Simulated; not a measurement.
# Cl_O in SiO2 (P3_221), charge +1, part 3 of 3

Aim: the structure, spin and electronic states of Cl_O in SiO2 (P3_221) with charge +1. The model is a cell of 72 host atoms with 1 O taken out and 1 Cl put in.

Plane-wave PAW DFT, PBEsol; relaxation and single points of a defect supercell at fixed charge in a uniform background.

So far. Step 3 (Single point on the relaxed structure): Under PBEsol at the first k-point of a 2×2×2 shifted mesh, the highest filled state is spread over 25 of 72 atoms, and the lowest empty one, 6.21 eV above it, is spread over 18 of 72 atoms.

**4. One more run at this charge**

Level of this step: plane-wave PAW DFT, PBEsol; relaxation of a defect supercell at fixed charge, one choice changed; PAW set soft_1.

The first relaxation is repeated from undisplaced atoms, with a change in its input.

The input, qp1.try0/input.yaml:

```yaml
crystal:
  lattice:
    - [4.94823701, 0.0, 0.0]
    - [-2.4741185, 4.28529895, 0.0]
    - [0.0, 0.0, 5.44124108]
  atoms:
    - { symbol: Si, position: [0.0, 0.47026278, 0.33333333] }
    - { symbol: Si, position: [0.52973722, 0.52973722, 0.0] }
    - { symbol: Si, position: [0.47026278, 0.0, 0.66666667] }
    - { symbol: O, position: [0.14535761, 0.73286517, 0.54798097] }
    - { symbol: O, position: [0.58750755, 0.85464239, 0.8813143] }
    - { symbol: O, position: [0.26713483, 0.41249245, 0.21464764] }
    - { symbol: O, position: [0.41249245, 0.26713483, 0.78535236] }
    - { symbol: O, position: [0.85464239, 0.58750755, 0.1186857] }
    - { symbol: O, position: [0.73286517, 0.14535761, 0.45201903] }
  supercell: [2, 2, 2]
  defects: [{ substitution: { at: 4, symbol: Cl } }]
total_charge: 1
basis:
  ecutwfc: 420
  xc_grid: 2
hamiltonian:
  xc: pbesol
  pseudopotentials: { kind: paw, paw: { folder: soft_1 }, xc_functional: pbe }
kpoints:
  mp_grid: { grid: [1, 1, 1], shift: [0.25, 0.25, 0.25] }
scf:
  occupations: { method: fermi_dirac, width: 0.01 }
  max_iter: 80
output:
  forces: true
  charged_corrections:
    epsilon: [2.49, 2.49, 2.52]
    static_epsilon: [4.63, 4.63, 4.85]
    defect_position: [0.293754, 0.427321, 0.440657]
relax:
  f_tol: 0.02
  max_steps: 40
  escape_saddle: false
```

Launch:

```bash
$ dft run input.yaml --threads 4 --pin off --max-ram 7536MiB --backend cpu --events-out ev --progress --plain --runs-dir out
```

Numbers of over 12 decimals in the logs are rounded to 6 here.

The log of the run:

```text
[...]
Crystal: 72 atoms, lattice volume = 923.038 Å³
Basis set: ecut = 420 eV, 18049 PW (Γ), exchange–correlation on 144×144×150 points (8 copies of the dense FFT grid, shifted against one another)
Bands: 264, of which v1, the nominal top of the filled ones, is band 192 counted from 1 (191 counted from 0)
Symmetry: 1 space group operations
[...]
k-points: 1
[...]
SCF iter   1: F=—  HF=-42452.465371 eV  |F-HF|=—  |Δ(HF+E_count)|=         —  Δρ=1.27e-1  dr2=1.35e2  ethr=3.10e-3  ⟨swp⟩=8.0  Hψ=1296  notcnv=0  defer=24
[...]
SCF iter   9: F=-42413.707881 eV  HF=-42413.707879 eV  |F-HF|=1.86e-6  |Δ(HF+E_count)|=   9.49e-6  Δρ=1.36e-5  dr2=1.37e-6  ethr=2.60e-9  ⟨swp⟩=4.0  Hψ=1086  notcnv=0
SCF 1 converged in 9 iterations: F = -42413.707881 eV  dr2 = 1.37e-6
[...]
relax step   1: F+E_penalty+E_count = -42413.70788110 eV  Δ(F+E_penalty+E_count) = +0.000e0 eV  max|allowed force component| = 2.230e1 eV/Å  Δτ_max = 0.0000 Å  (9 SCF iters, dr2 threshold 1.00e-5 eV, accepted)
[...]
relax step   2: F+E_penalty+E_count = -42420.64877797 eV  Δ(F+E_penalty+E_count) = -6.941e0 eV  max|allowed force component| = 7.601e0 eV/Å  Δτ_max = 0.1985 Å  (7 SCF iters, dr2 threshold 1.00e-4 eV, accepted)
[...]
relax step   5: F+E_penalty+E_count = -42422.74279067 eV  Δ(F+E_penalty+E_count) = +5.891e-2 eV  max|allowed force component| = 5.847e-1 eV/Å  Δτ_max = 0.1836 Å  (8 SCF iters, dr2 threshold 9.51e-6 eV, rejected (line search))
[...]
relax step   9: F+E_penalty+E_count = -42422.86904095 eV  Δ(F+E_penalty+E_count) = -2.578e-4 eV  max|allowed force component| = 6.045e-3 eV/Å  Δτ_max = 0.0092 Å  (6 SCF iters, accepted)
NSCF: frozen V_eff on 1 k-points
[...]
SCF converged after 6 iterations
Free energy (F): -42422.869041 eV
[...]
Internal energy: -42422.869041 eV  (E = F + TS)
E sigma→0 (E₀):  -42422.869041 eV
Fermi energy:    5.509644 eV
[...]
--- Forces (eV/Å), atoms counted from 1 ---
  atom   1  Si     0.00088209    -0.00049218     0.00232036
  atom   2  Si    -0.00107935     0.00148884     0.00086581
  [... 1 atom left out ...]
  atom   4  O     -0.00190898    -0.00090811    -0.00438881
  atom   5  Cl     0.00534522    -0.00330997    -0.00591307
  [... 1 atom left out ...]
  atom   7  O     -0.00129699    -0.00391399    -0.00009389
  [... 3 atoms left out ...]
  atom  11  Si    -0.00343512     0.00398928     0.00167397
  [... 3 atoms left out ...]
  atom  15  O      0.00116839    -0.00337988    -0.00096538
  [... 1 atom left out ...]
  atom  17  O      0.00229323    -0.00030223     0.00604444
  [... 3 atoms left out ...]
  atom  21  Si    -0.00052927    -0.00116269     0.00256242
  [... 3 atoms left out ...]
  atom  25  O     -0.00182952     0.00177623     0.00144112
  [... 1 atom left out ...]
  atom  27  O     -0.00162037     0.00105898    -0.00273815
  [... 8 atoms left out ...]
  atom  36  O     -0.00193976    -0.00071511     0.00145673
  [... 36 atoms left out ...]
  max |Σ_I F_I| component: 2.52e-5 eV/Å
[...]
--- Band table (eV) ---
[...]
--- Relaxed structure (9 steps of the walk, 8 accepted, 0 SCFs on fresh bases) ---
  F+E_penalty+E_count = -42422.86904095 eV   max|allowed force component| = 6.045e-3 eV/Å
  atoms:
    - { symbol: Si, position: [-0.001999, 0.231014, 0.163966] }
    - { symbol: Si, position: [0.267655, 0.270500, -0.001664] }
    [... 1 atom left out ...]
    - { symbol: O, position: [0.069220, 0.360400, 0.276725] }
    - { symbol: Cl, position: [0.353725, 0.468094, 0.447548] }
    [... 1 atom left out ...]
    - { symbol: O, position: [0.196004, 0.127136, 0.390545] }
    [... 3 atoms left out ...]
    - { symbol: Si, position: [0.259944, 0.232621, 0.511041] }
    [... 3 atoms left out ...]
    - { symbol: O, position: [0.132960, 0.202937, 0.612417] }
    [... 1 atom left out ...]
    - { symbol: O, position: [0.422124, 0.259854, 0.562533] }
    [... 3 atoms left out ...]
    - { symbol: Si, position: [0.222334, 0.518574, 0.312119] }
    [... 3 atoms left out ...]
    - { symbol: O, position: [0.195750, 0.639516, 0.389922] }
    [... 1 atom left out ...]
    - { symbol: O, position: [0.352750, 0.583192, 0.207875] }
    [... 8 atoms left out ...]
    - { symbol: O, position: [0.367084, 0.575997, 0.725359] }
    [... 36 atoms left out ...]
```

The job ended after 1.9 min (4 threads of Arm Neoverse V1, shared host; peak memory 1.5 GiB; 7.2 min of CPU time).

The change under test: symmetric start. Keys that steer the run, such as step limits, occupations and the start, can differ too, as the input shows.

Relaxation path:

| step | energy less that of the first step (eV) | largest force component (eV/Å) |
| --- | --- | --- |
| 1 | 0.0000 | 22.3014 |
| 2 | -6.9409 | 7.6007 |
| 3 | -8.7095 | 2.3395 |
| 4 | -9.0938 | 0.3900 |
| 5 | -9.0349 | 0.5847 |
| 6 | -9.1502 | 0.0774 |
| 7 | -9.1594 | 0.0578 |
| 8 | -9.1609 | 0.0200 |
| 9 | -9.1612 | 0.0060 |

Relaxation step 5 was tried and not accepted.

The atoms that moved most (Å):

| atom | dx | dy | dz | length |
| --- | --- | --- | --- | --- |
| Cl5 | 0.392 | 0.349 | 0.075 | 0.530 |
| Si21 | -0.219 | 0.159 | -0.231 | 0.356 |
| Si11 | 0.111 | -0.276 | 0.120 | 0.321 |
| O17 | 0.116 | -0.291 | 0.035 | 0.315 |
| O27 | -0.187 | 0.090 | -0.197 | 0.287 |
| O32 | -0.180 | -0.003 | 0.141 | 0.229 |
| Si46 | 0.141 | -0.135 | 0.092 | 0.215 |
| O18 | 0.132 | -0.104 | 0.134 | 0.215 |

With the change (symmetric start) the relaxation ends 0.000 eV below the first, level with it.

From the caveats of place-levels on the PBEsol run of this state at a 2×2×2 shifted mesh, each cut to its opening words:

- charge +1: it parts from the run at its places by a charge that spreads by about 2.9 Å along one vector (1.5 Å or more is wide), by its potential at epsilon [2.49, 2.49, [...]
- charge +1: its displacements don't fall off away from the defect: farther atoms stand 0.065 Å off the host's places

The relaxation ends 127 meV an atom lower, with a largest force component of 0.0060 eV/Å.

**5. Summary of results**

```yaml
charge: +1
total_moment: none, the run has no spin polarisation
energy_gained_in_the_first_finished_relaxation_of_this_state_as_set_up: 10.98 eV, from the randomly displaced start
largest_displacement_from_the_ideal_sites: 0.53 Å
neighbours_of_cl5: Si 2.15, Si 2.18, O 2.77, O 2.85, O 2.89, O 2.99, O 3.03 Å
move_of_cl5_off_its_site: 0.53 Å
highest_filled_state_at_the_first_k_point: spread over 25 of 72 atoms
lowest_empty_state_at_the_first_k_point: 6.21 eV above it, spread over 18 of 72 atoms
```

**Reading.** At charge +1 the cell relaxes by 10.98 eV from its start (a figure that depends in part on that start) in its first finished relaxation; after the last one (PBEsol) atoms stand up to 0.53 Å from the ideal sites; at the first k-point the highest filled state is spread over 25 of 72 atoms and the lowest empty one lies 6.21 eV above it. place-levels (PBEsol) holds charge +1 at 0 μB, and puts (+1/0) at 4.62 eV above the valence top, with a gap of 5.72 eV. The energy fell by 10.980 eV from the randomly displaced start; against the sites as typed, Cl5 ends farthest off, by 0.53 Å, once the mean shift is taken out. Against a neutral run at the same places, place-levels reads the difference in charge as wide (2.86 Å where it is widest against the cell, wide from 1.48 Å); the carrier so read can be that of either run. With the change (symmetric start) the relaxation ends 0.000 eV below the first, level with it. Limits: PBEsol makes the gap too small and tends to spread out bound carriers.

[Logs are printed without paths, hosts, clocks, repeated set-up lines and the standing remarks that a program may print on its own settings, such as how far it seeks lower states.]

[Hosts, paths, dates, database ids (printed as entryN), source tags and the programs' standing remarks are cut or masked in the printed files.]

[A defect's name tells the site on which it was built; relaxed atoms can leave that site.]

[For some hosts the program warned that the k-mesh of the response run may be too coarse for force constants and the static dielectric constant; such warnings are not shown here.]
